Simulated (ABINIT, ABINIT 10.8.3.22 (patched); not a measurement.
# GaP (F-43m): changed settings of a GW run in ABINIT

A base run on GaP (F-43m), then changed inputs.

Method: LDA and many-body steps on it, plane waves, in ABINIT 10.8.3.22 (patched build).

## (1) Starting point

The structure is cubic, space group F-43m (No. 216). The conventional cell has a = 5.450 Å, b = 5.450 Å, c = 5.450 Å, α = 90.00°, β = 90.00°, γ = 90.00°. Nearest to Ga lie 4 P at 2.36 Å. P has 4 Ga at 2.36 Å nearest. Farther neighbours are not listed.

Structure file:

```cif
data_structure
_symmetry_space_group_name_H-M 'F-43m'
_symmetry_Int_Tables_number 216
_cell_length_a 5.4505
_cell_length_b 5.4505
_cell_length_c 5.4505
_cell_angle_alpha 90.000
_cell_angle_beta 90.000
_cell_angle_gamma 90.000
_cell_volume 161.92
loop_
_atom_site_label
_atom_site_type_symbol
_atom_site_symmetry_multiplicity
_atom_site_Wyckoff_symbol
_atom_site_fract_x
_atom_site_fract_y
_atom_site_fract_z
_atom_site_occupancy
Ga1 Ga 4 a 0.00000 0.00000 0.00000 1
P1 P 4 d 0.25000 0.25000 0.75000 1
```

The cell and positions come from the Crystallography Open Database and are kept as given unless a step says otherwise.

## (2) Screening, 4×4×4 mesh, 51 bands, screening to 122.5 eV

This step: ABINIT 10.8.3.22 (patched build); RPA screening on LDA, plane waves, norm-conserving pseudopotentials.

The RPA dielectric matrix is built and inverted for each q.

The input, run.abi:

```
acell 3*1.0 Angstrom
rprim 
  0.000000000000 2.725250000000 2.725250000000
  2.725250000000 0.000000000000 2.725250000000
  2.725250000000 2.725250000000 0.000000000000
ntypat 2
znucl 31 15
natom 2
typat 1 2
xred 
  0.000000000000 0.000000000000 0.000000000000
  0.250000000000 0.250000000000 0.250000000000
pp_dirpath "pseudos"
pseudos "Ga.upf, P.upf"
ecut 36
ngkpt 4 4 4
nshiftk 1
shiftk 0 0 0
kptopt 1
chksymbreak 0
istwfk *1
occopt 1
irdwfk 1
optdriver 3
nband 51
ecuteps 4.5
inclvkb 2
awtr 1
symchi 1
indata_prefix "in"
outdata_prefix "out"
tmpdata_prefix "tmp"
```

Command:

```console
$ abinit run.abi > log
```

What it wrote:

```text
.Version 10.8.3.22 of ABINIT. v10.8.2 released Aug 2026.

 Symmetries : space group F-4 3 m (#216); Bravais cF (face-center cubic)
[... echo of the input left out ...]
== DATASET  1 ==================================================================
-   mpi_nproc: 1, omp_nthreads: -1 (-1 if OMP is not activated)

--- !DatasetInfo
iteration_state: {dtset: 1, }
dimensions: {natom: 2, nkpt: 8, mband: 51, nsppol: 1, nspinor: 1, nspden: 1, mpw: 2832, }
cutoff_energies: {ecut:  36.0, pawecutdg:  -1.0, }
electrons: {nelect:   1.80000000E+01, charge:   0.00000000E+00, occopt:   1.00000000E+00, tsmear:   1.00000000E-02, }

 SCREENING: Calculation of the susceptibility and dielectric matrices

 Based on a program developped by R.W. Godby, V. Olevano, G. Onida, and L. Reining.
 Incorporated in ABINIT by V. Olevano, G.-M. Rignanese, and M. Torrent.
.Using double precision arithmetic ; gwpc =  8

[... cell and pseudopotentials left out ...]
--------------------------------------------------------------------------------

 ==== K-mesh for the wavefunctions ====
 Number of points in the irreducible wedge :     8
[... list of points left out ...]
 Together with 24 symmetry operations and time-reversal symmetry
 yields    64 points in the full Brillouin Zone.

 ==== Q-mesh for the screening function ====
 Number of points in the irreducible wedge :     8
[... list of points left out ...]
 Together with 24 symmetry operations and time-reversal symmetry
 yields    64 points in the full Brillouin Zone.

 setmesh: FFT mesh size selected  =    27x   27x   27
          total number of points  =        19683

 vcoul_init : cutoff-mode = AUXILIARY_FUNCTION
 q-points for optical limit:   1
     1)      0.000010    0.000020    0.000030

- screening: taking advantage of time-reversal symmetry
- Maximum band index for partially occupied states nbvw = 9
- Remaining bands to be divided among processors   nbcw = 42
- Number of bands treated by each node ~42

 Number of electrons calculated from density =   18.0000; Expected =   18.0000
 average of density, n =  0.065891
 r_s =    1.5359
 omega_plasma =   24.7610 [eV]

 calculating chi0 at frequencies [eV] :
  1    0.000000E+00    0.000000E+00
  2    0.000000E+00    2.476105E+01

--------------------------------------------------------------------------------
  q-point number  1        q = ( 0.000000, 0.000000, 0.000000) [r.l.u.]
--------------------------------------------------------------------------------
[... chi0 elements left out ...]
 For q-point:  0.000010 0.000020 0.000030
  dielectric constant =  20.8974
  dielectric constant without local fields =  22.6453

  Average fulfillment of the sum rule on Im[epsilon] for q-point    1 :     45.29  [%]
[... wings left out ...]
  q-point number  2        q = ( 0.250000, 0.000000, 0.000000) [r.l.u.]
--------------------------------------------------------------------------------
[... chi0 elements left out ...]
  Average fulfillment of the sum rule on Im[epsilon] for q-point    2 :     57.48  [%]

 [... 6 further q-points ...]
```

Wall time 25 s (1 MPI rank of Arm Neoverse V1, shared host); peak memory 0.21 GiB.

Numbers from this step:

- ε∞ with local fields, on this mesh, along the program's q direction: 20.90
- the same without local fields: 22.65
- plasma frequency: 24.76 eV
- plane waves in the screening matrix: 137

Local fields lower ε∞ by 8 %. On a Γ-centred mesh this coarse the value itself is usually too large, while a short band sum pulls it down.

## (3) Base

The self-energy is evaluated for the states that the input lists, and the levels follow from it, in one-shot runs by the linearised quasiparticle equation.

This step: G0W0 on LDA, plane waves, norm-conserving pseudopotentials.

run.abi, as its differences from that of step 2:

```diff
@@ -23,8 +23,17 @@
 irdwfk 1
-optdriver 3
+optdriver 4
 nband 51
+gwcalctyp 0
+ecutsigx 36
+symsigma 1
+nkptgw 2
+kptgw 
+  0.0000000000 0.0000000000 0.0000000000
+  0.5000000000 0.0000000000 0.0000000000
+bdgw 
+  7 13
+  8 12
 ecuteps 4.5
-inclvkb 2
-awtr 1
-symchi 1
+irdscr 1
+ppmodel 1
 indata_prefix "in"
```

Command:

```console
$ abinit run.abi > log
```

What it wrote:

```text
.Version 10.8.3.22 of ABINIT. v10.8.2 released Aug 2026.

 Symmetries : space group F-4 3 m (#216); Bravais cF (face-center cubic)
[... echo of the input left out ...]
== DATASET  1 ==================================================================
-   mpi_nproc: 1, omp_nthreads: -1 (-1 if OMP is not activated)

--- !DatasetInfo
iteration_state: {dtset: 1, }
dimensions: {natom: 2, nkpt: 8, mband: 51, nsppol: 1, nspinor: 1, nspden: 1, mpw: 2832, }
cutoff_energies: {ecut:  36.0, pawecutdg:  -1.0, }
electrons: {nelect:   1.80000000E+01, charge:   0.00000000E+00, occopt:   1.00000000E+00, tsmear:   1.00000000E-02, }

 SIGMA: Calculation of the GW corrections

 Based on a program developped by R.W. Godby, V. Olevano, G. Onida, and L. Reining.
 Incorporated in ABINIT by V. Olevano, G.-M. Rignanese, and M. Torrent.
.Using double precision arithmetic ; gwpc =  8

[... cell and pseudopotentials left out ...]
--------------------------------------------------------------------------------

 ==== K-mesh for the wavefunctions ====
 Number of points in the irreducible wedge :     8
[... list of points left out ...]
 Together with 24 symmetry operations and time-reversal symmetry
 yields    64 points in the full Brillouin Zone.

 ==== Q-mesh for screening function ====
 Number of points in the irreducible wedge :     8
[... list of points left out ...]
 Together with 24 symmetry operations and time-reversal symmetry
 yields    64 points in the full Brillouin Zone.

 vcoul_init : cutoff-mode = AUXILIARY_FUNCTION
 q-points for optical limit:   1
     1)      0.000010    0.000020    0.000030
 setmesh: FFT mesh size selected  =    40x   40x   40
          total number of points  =        64000

 Number of electrons calculated from density =   18.0000; Expected =   18.0000
 average of density, n =  0.065891
 r_s =    1.5359
 omega_plasma =   24.7610 [eV]

 === KS Band Gaps ===
  >>>> For spin  1
   Minimum direct gap =   1.6009 [eV], located at k-point      :   0.0000  0.0000  0.0000
   Fundamental gap    =   1.4979 [eV], Top of valence bands at :   0.0000  0.0000  0.0000
                                       Bottom of conduction at :   0.5000  0.0000  0.0000
 SIGMA fundamental parameters:
 PLASMON POLE MODEL  1
 number of plane-waves for SigmaX                 2741
 number of plane-waves for SigmaC and W            137
 number of plane-waves for wavefunctions          2741
 number of bands                                    51
 number of independent spin polarizations            1
 number of spinorial components                      1
 number of k-points in IBZ                           8
 number of q-points in IBZ                           8
 number of symmetry operations                      24
 number of k-points in BZ                           64
 number of q-points in BZ                           64
 number of frequencies for dSigma/dE                 9
 frequency step for dSigma/dE [eV]                0.25
 number of omega for Sigma on real axis              0
 max omega for Sigma on real axis  [eV]           0.00
 zcut for avoiding poles [eV]                     0.10

 EPSILON^-1 parameters (SCR file):
 dimension of the eps^-1 matrix on file            137
 dimension of the eps^-1 matrix used               137
 number of plane-waves for wavefunctions          2741
 number of bands                                    51
 number of q-points in IBZ                           8
 number of frequencies                               2
 number of real frequencies                          1
 number of imag frequencies                          1

 matrix elements of self-energy operator (all in [eV])

 Perturbative Calculation

--- !SelfEnergy_ee
iteration_state: {dtset: 1, }
kpoint     : [   0.000,    0.000,    0.000, ]
spin       : 1
KS_gap     :    1.601
QP_gap     :    2.334
Delta_QP_KS:    0.733
data: !SigmaeeData |
     Band     E0 <VxcDFT>   SigX SigC(E0)      Z dSigC/dE  Sig(E)    E-E0       E
        7   4.218 -12.789 -14.604   1.510   0.781  -0.280 -13.027  -0.238   3.979
        8   4.218 -12.789 -14.604   1.510   0.781  -0.280 -13.027  -0.238   3.979
        9   4.218 -12.789 -14.604   1.510   0.781  -0.280 -13.027  -0.238   3.979
       10   5.818 -12.622  -8.023  -3.970   0.786  -0.272 -12.127   0.495   6.313
       11   8.009 -11.176  -6.827  -3.878   0.794  -0.260 -10.802   0.374   8.382
       12   8.009 -11.176  -6.827  -3.878   0.794  -0.260 -10.802   0.374   8.382
[...]
--- !SelfEnergy_ee
iteration_state: {dtset: 1, }
kpoint     : [   0.500,    0.000,    0.000, ]
spin       : 1
KS_gap     :    2.627
QP_gap     :    3.512
Delta_QP_KS:    0.885
data: !SigmaeeData |
     Band     E0 <VxcDFT>   SigX SigC(E0)      Z dSigC/dE  Sig(E)    E-E0       E
[...]
10   5.715 -11.766  -7.409  -3.729   0.794  -0.260 -11.268   0.498   6.214
       11   8.848 -10.793  -5.927  -4.207   0.803  -0.246 -10.264   0.529   9.378
       12   8.848 -10.793  -5.927  -4.207   0.803  -0.246 -10.264   0.529   9.378

== END DATASET(S) ==============================================================
================================================================================

 -outvars: echo values of variables after computation  --------
           etotal      0.0000000000E+00
            nband          51
             nkpt           8
          spgroup         216
 [... the other variables as echoed above ...]

 Calculation completed.
```

It took 9.6 s on 1 MPI rank; peak memory 0.21 GiB.

This step gave:

```
G0W0 gap on the points computed              : 2.235 eV
starting gap on the mesh                     : 1.498 eV
k of the valence top                         : 0, 0, 0
k of the conduction bottom                   : 0.5, 0, 0
Z at the valence top                         : 0.781
Z at the conduction bottom                   : 0.794
least direct G0W0 gap on the computed points : 2.334 eV
```

The gap on the mesh goes from 1.50 eV to 2.24 eV, a correction of +0.74 eV.

## (4) Coulomb singularity

run.abi, as its differences from that of step 3:

```diff
@@ -38,2 +38,3 @@
 ppmodel 1
+gw_icutcoul 3
 indata_prefix "in"
```

Command:

```console
$ abinit run.abi > log
```

What it wrote:

```text
.Version 10.8.3.22 of ABINIT. v10.8.2 released Aug 2026.

 Symmetries : space group F-4 3 m (#216); Bravais cF (face-center cubic)
[... echo of the input left out ...]
== DATASET  1 ==================================================================
-   mpi_nproc: 1, omp_nthreads: -1 (-1 if OMP is not activated)

--- !DatasetInfo
iteration_state: {dtset: 1, }
dimensions: {natom: 2, nkpt: 8, mband: 51, nsppol: 1, nspinor: 1, nspden: 1, mpw: 2832, }
cutoff_energies: {ecut:  36.0, pawecutdg:  -1.0, }
electrons: {nelect:   1.80000000E+01, charge:   0.00000000E+00, occopt:   1.00000000E+00, tsmear:   1.00000000E-02, }

 SIGMA: Calculation of the GW corrections

 Based on a program developped by R.W. Godby, V. Olevano, G. Onida, and L. Reining.
 Incorporated in ABINIT by V. Olevano, G.-M. Rignanese, and M. Torrent.
.Using double precision arithmetic ; gwpc =  8

[... cell and pseudopotentials left out ...]
--------------------------------------------------------------------------------

 ==== K-mesh for the wavefunctions ====
 Number of points in the irreducible wedge :     8
[... list of points left out ...]
 Together with 24 symmetry operations and time-reversal symmetry
 yields    64 points in the full Brillouin Zone.

 ==== Q-mesh for screening function ====
 Number of points in the irreducible wedge :     8
[... list of points left out ...]
 Together with 24 symmetry operations and time-reversal symmetry
 yields    64 points in the full Brillouin Zone.

 vcoul_init : cutoff-mode = CRYSTAL
 q-points for optical limit:   1
     1)      0.000010    0.000020    0.000030
 setmesh: FFT mesh size selected  =    40x   40x   40
          total number of points  =        64000

 Number of electrons calculated from density =   18.0000; Expected =   18.0000
[...]
number of omega for Sigma on real axis              0
 max omega for Sigma on real axis  [eV]           0.00
 zcut for avoiding poles [eV]                     0.10

 EPSILON^-1 parameters (SCR file):
 dimension of the eps^-1 matrix on file            137
 dimension of the eps^-1 matrix used               137
 number of plane-waves for wavefunctions          2741
 number of bands                                    51
 number of q-points in IBZ                           8
 number of frequencies                               2
 number of real frequencies                          1
 number of imag frequencies                          1

 matrix elements of self-energy operator (all in [eV])

 Perturbative Calculation

--- !SelfEnergy_ee
iteration_state: {dtset: 1, }
kpoint     : [   0.000,    0.000,    0.000, ]
spin       : 1
KS_gap     :    1.601
QP_gap     :    2.325
Delta_QP_KS:    0.724
data: !SigmaeeData |
     Band     E0 <VxcDFT>   SigX SigC(E0)      Z dSigC/dE  Sig(E)    E-E0       E
        7   4.218 -12.789 -14.179   1.308   0.788  -0.269 -12.854  -0.065   4.153
        8   4.218 -12.789 -14.179   1.308   0.788  -0.269 -12.854  -0.065   4.153
        9   4.218 -12.789 -14.179   1.308   0.788  -0.269 -12.854  -0.065   4.153
[...]
--- !SelfEnergy_ee
iteration_state: {dtset: 1, }
kpoint     : [   0.500,    0.000,    0.000, ]
spin       : 1
KS_gap     :    2.627
QP_gap     :    3.507
Delta_QP_KS:    0.879
data: !SigmaeeData |
     Band     E0 <VxcDFT>   SigX SigC(E0)      Z dSigC/dE  Sig(E)    E-E0       E
[...]
11   8.848 -10.793  -5.927  -4.004   0.810  -0.235 -10.095   0.698   9.546
       12   8.848 -10.793  -5.927  -4.004   0.810  -0.235 -10.095   0.698   9.546

== END DATASET(S) ==============================================================
================================================================================

 -outvars: echo values of variables after computation  --------
           etotal      0.0000000000E+00
            nband          51
             nkpt           8
          spgroup         216
 [... the other variables as echoed above ...]

 Calculation completed.
```

The job ended after 9.5 s (1 MPI rank; peak memory 0.21 GiB).

This step gave:

- G0W0 gap on the points computed: 2.227 eV
- starting gap on the mesh: 1.498 eV
- k of the valence top: 0, 0, 0
- k of the conduction bottom: 0.5, 0, 0
- Z at the valence top: 0.788
- Z at the conduction bottom: 0.801
- least direct G0W0 gap on the computed points: 2.325 eV

Against G0W0 in ABINIT (4×4×4 mesh, 51 bands, screening to 122.5 eV, Godby-Needs plasmon pole), the gap moves by −0.008 eV.

## (5) The runs together

Times are wall times on 1 MPI rank of Arm Neoverse V1, shared host, good to a factor of about two. A run's time includes the screening step that it read.

```tsv
run	mesh	bands	screening cutoff (eV)	DFT gap (eV)	gap on the mesh (eV)	direct (eV)	ε∞ used	time
base	4×4×4	51	122.5	1.498	2.235	2.334	20.90	34 s
Coulomb singularity	4×4×4	51	122.5	1.498	2.227	2.325	20.90	34 s
```

## (6) Summary of results

* base: 2.235 eV
* Coulomb singularity: 2.227 eV
* known limits: not at the basis limit; exchange with frozen shells missing; no spin-orbit coupling; coarse k mesh

In words: Coulomb singularity: −0.008 eV against base (keys changed: gw_icutcoul). Bands and cutoff are finite, so the gap is not at the basis limit. The miss can reach some tenths of an eV and take either sign; the mesh is an error of its own. In the G0W0 runs levels were corrected at 2 k points alone, so a gap called «on the mesh» is the least over those, and an edge elsewhere would be missed. The 4×4×4 mesh is coarse for this cell, which bears on the long-range parts of exchange and screening. The norm-conserving file of at least one element keeps a d shell over frozen s and p shells of the same row. Exchange with those shells is missing from the self-energy, an error of 0.3 to 0.9 eV in cases checked, whose sign depends on which edge lies on those atoms. The many-body steps are scalar-relativistic: spin-orbit coupling is not in them.

[Paths, hosts, dates, memory and timing lines, banners, echoed tables and standing remarks are left out of the program output.]

[Logs are printed without paths, hosts, clocks, repeated set-up lines and the standing remarks that a program may print on its own settings, such as how far it seeks lower states.]

[Runs of the session that timed out or met a known fault of the program may be left out.]

[Hosts, paths, dates, database ids (printed as entryN), source tags and the programs' standing remarks are cut or masked in the printed files.]

[G0W0 gaps are taken among the corrected bands and points alone; a level outside them can change the order at an edge.]

[Where the unnamed code stands beside ABINIT at settings called matched, ABINIT's density can come from a denser mesh and the files from another edition; pairs whose starting gaps differed by over 0.03 eV were left out, so agreement reads better than it is.]
